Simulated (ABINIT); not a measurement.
# Quasiparticle renormalisation factor of CdF₂ from a one-pole model of screening

## Problem

In a G₀W₀ calculation of a band structure, the self-energy is usually evaluated at the Kohn–Sham energy and extrapolated linearly to the quasiparticle energy. The extrapolation multiplies the correction by

Z = 1/(1 − Σ′), with Σ′ = dΣ/dω.

The same Z is the share of a photoemission peak that remains in the quasiparticle line. For cadmium fluoride, a wide-gap ionic crystal with the fluorite structure, a hand estimate shows how much of this factor follows from average screening alone.

The cell volume is measured. The dielectric constant is computed in the random-phase approximation (RPA) on PBE states. Starting structures of one or more of the runs came from the Crystallography Open Database.

| quantity | symbol | value | unit | origin |
| --- | --- | --- | --- | --- |
| volume of the cell | V | 39.1 | Å³ | from the cell |
| valence electrons in the cell: 1 Cd × 2 + 2 F × 7 (filled d shells not counted) | N | 16 | – | counted from the periodic table |
| origin of the cell | cell | measured (diffraction) | – | structure |
| k-point mesh of the calculation | k | 4×4×4 | – | setting of the run |
| RPA dielectric constant with local fields on the mesh of the run | ε_∞ | 2.745 | – | computed [1] |
| Kohn-Sham gap on the mesh | E_g | 3.124 | eV | computed [2] |
| frequency treatment of the reference | ω | contour deformation | – | setting of the run |

[1] Computed: ABINIT 10.8.3, RPA screening on PBE, plane waves, norm-conserving pseudopotentials.

[2] Computed: ABINIT 10.8.3, G0W0 on PBE, plane waves, norm-conserving pseudopotentials.

Constants: ħ^2/2m_0 = 3.81 eV Å²; e^2/4πε_0 = 14.4 eV Å; a_B = 0.52918 Å.

(a) Find the plasma energy and the Thomas–Fermi wavenumber of the valence electrons.

(b) Build a static ε(q) that respects ε∞, and from it the pole of the screened interaction at each wavenumber.

(c) Obtain the slope of the self-energy and Z near the gap.

(d) How far below a valence peak should the plasmon satellite lie?

## One pole at each wavenumber

The valence electrons are first treated as a homogeneous medium, and all its excitations at wavenumber q are gathered into one:

ε⁻¹(q,ω) − 1 = ω_p²/(ω² − ω̃²).

The sum rule for the electron density fixes the strength ω_p². The static limit fixes the position:

ω̃ = ω_p/√(1 − 1/ε(q)).

In the self-energy, each state ε′ then gives a pole at ε′ + ω̃ if empty and at ε′ − ω̃ if filled (energies with ħ understood). Its weight is v(q)(1 − 1/ε)ω̃/2, where v(q) is the bare Coulomb interaction. Both kinds of pole give a negative slope, −weight/(ω̃ + |ε′ − ε|)².

Two further approximations remove the band structure. The distance |ε′ − ε| is replaced by the free recoil energy R = ħ²q²/2m₀, and the sum over states is done by closure. With v(q) = 4πe²/q², where e² stands for e²/4πε₀, the angular integration leaves

−Σ′ = (2e²/π) ∫ dq (1 − 1/ε) ħω̃ / [2(ħω̃ + R)²].

## Density, plasma energy and screening length

The density is

n = N/V = 16/39.10 Å³ = 0.4092 Å⁻³.

The plasma energy follows from (ħω_p)² = 8πn e² (ħ²/2m₀):

ħω_p = √(8π × 0.4092 × 14.400 × 3.8100) eV = 23.75 eV.

The Thomas–Fermi wavenumber is

q_TF = √[4(3π²n)^(1/3)/(πa_B)] = √[4 × 12.12^(1/3)/1.662] Å⁻¹ = 2.351 Å⁻¹.

## Static screening and the pole

The model dielectric function is an interpolation:

ε(q) = 1 + [1/(ε∞ − 1) + q²/q_TF² + (R/ħω_p)²]⁻¹.

The first term gives ε∞ at long wavelengths, the second is metallic screening, and the third is the response of free electrons at large q. In that last limit ħω̃ tends to R, as it should for an electron knocked out freely.

At q = 1.25 Å⁻¹, for example:

R = 3.81 × 1.25² eV = 5.95 eV

1/ε = 0.479, from ε = 1 + [1/(2.745 − 1) + 1.25²/2.351² + (5.95/23.75)²]⁻¹

ħω̃ = 23.75/√(1 − 0.479) eV = 32.9 eV

integrand = (1 − 0.479) × 32.9/[2 × (32.9 + 5.95)²] eV⁻¹ = 0.00568 eV⁻¹

The other rows are found in the same way, at the centres of intervals of 0.5 Å⁻¹.

model screening and integrand at the centres of intervals of 0.5 1/Å (from the model's formulas):

| q (1/Å) | 1/ε | ħω̃ (eV) | recoil (eV) | integrand (1/eV) |
| --- | --- | --- | --- | --- |
| 0.25 | 0.369 | 29.9 | 0.238 | 0.0104 |
| 0.75 | 0.406 | 30.8 | 2.14 | 0.00843 |
| 1.25 | 0.479 | 32.9 | 5.95 | 0.00568 |
| 1.75 | 0.578 | 36.6 | 11.7 | 0.00332 |
| 2.25 | 0.682 | 42.1 | 19.3 | 0.00178 |
| 2.75 | 0.773 | 49.8 | 28.8 | 9.14×10⁻⁴ |
| 3.25 | 0.843 | 59.9 | 40.2 | 4.69×10⁻⁴ |
| 3.75 | 0.891 | 71.9 | 53.6 | 2.49×10⁻⁴ |
| 4.25 | 0.924 | 86.2 | 68.8 | 1.36×10⁻⁴ |

## Slope and renormalisation factor

The last column adds up to 0.0313 eV⁻¹. Because the entries are rounded, a repetition from the printed values can differ by a unit in the last digit. The entries fall by nearly half from row to row at the end, so the range beyond the table would add less than one per cent.

Multiplication by the interval and the prefactor gives

−Σ′ = (2 × 14.400/π) × 0.0313 × 0.5 = 0.143

Z = 1/(1 + 0.143) = 0.875.

At small q the integrand reduces to (1 − 1/ε)^(3/2)/(2ħω_p). An error of ten per cent in ε∞ therefore changes the slope by less than ten per cent, and Z by about 0.01.

## The plasmon satellite

In the long-wave limit the pole lies at

ħω̃₀ = 23.75/√(1 − 1/2.745) eV = 29.8 eV.

This is the model's distance of the satellite below a valence peak; no reference value is set against it here. A real loss spectrum is spread in energy, so a broad structure is to be expected.

## Comparison with G₀W₀

The reference is a computed G₀W₀ result on PBE states. Its frequency integration is by contour deformation, so it makes no one-pole assumption.

| quantity | model | reference value | unit | model less reference |
| --- | --- | --- | --- | --- |
| Z, against G₀W₀ at the valence-band top | 0.875 | 0.763 (a) | – | +0.112 (+14.7 %) |
| Z, against the conduction-band bottom | 0.875 | 0.854 (a) | – | +0.021 (+2.5 %) |
| slope, against the mean of the two edges | 0.143 | 0.241 (a) | – | −0.0980 (−41 %) |

(a) Full calculation, as in [2].

The estimate is close for the conduction-band bottom and poor for the valence-band top. Since Z stays near one even when the slope is badly wrong, the slope is the sharper test. The reference values of Z correspond to slopes of roughly 0.17 at the conduction edge and 0.31 at the valence edge. The model misses about a sixth of the first and more than half of the second.

Part of the deficit comes from the single pole, and its sign can be argued. Let each excitation count by its share of the static response. The sum rule then fixes the average of ω² at ω̃², while the small-q slope contains the average of 1/ω. Any spread in energy makes that average larger than 1/ω̃. The spread is wide here: interband excitations can begin at the Kohn–Sham gap of 3.124 eV, far below the pole.

The free recoil is a second candidate, and the table limits its effect. Setting R to zero multiplies each integrand by (1 + R/ħω̃)² and raises the slope by somewhat over a third, to about 0.2. That would more than cover the miss at the conduction edge, but it can't explain the valence edge.

Nor, within the one-pole model, does the omission of the ten Cd 4d electrons from n explain it. Including them in the same single pole, at fixed ε∞, would raise ω_p by about a quarter and lower the integrand by about a fifth below 1 Å⁻¹, where some 60 % of the sum lies. The added screening above 2 Å⁻¹ acts on only about a tenth of the sum, so the slope would fall on balance.

What remains is the difference between the edges, 0.091 in Z, which a homogeneous medium cannot give. The valence top consists mainly of compact F 2p orbitals, on the ions that hold most of the valence charge counted here; the conduction bottom is a more extended state with strong Cd 5s character. A hole on fluorine should therefore feel a stronger local response than the average medium provides. This explanation has the right sign, but it is only argued, and the model gives no size for it.

The reference has a bias of its own. PBE makes the gap too small, which puts the excitations too low and probably makes the G₀W₀ slopes somewhat too large. For CdF₂ the one-pole value is thus a fair estimate for an electron at the conduction edge, and only an upper guide to Z for a hole at the valence edge.

Measured cost of this study's runs, whether or not they are used above (ABINIT, PBE, CdF2, 3 atoms, cutoff 47 Ha), all on 4 MPI ranks of Arm Neoverse V2, shared host:

| run | k-mesh | bands | screening cutoff | frequencies | wall time |
| --- | --- | --- | --- | --- | --- |
| SCF | 6×6×6 | – | – | – | 13 s |
| states at fixed density | 4×4×4 | 141 | – | – | 75 s |
| screening | 4×4×4 | 64 | 5.2 Ha | plasmon pole | 16 s |
| screening | 4×4×4 | 64 | 5.2 Ha | – | 23 s |
| G0W0 self-energy | 4×4×4 | 64 | 5.2 Ha | contour deformation | 4.4 s |

Each time is that of one step. Some steps read the files of earlier runs, which need not all be listed here.
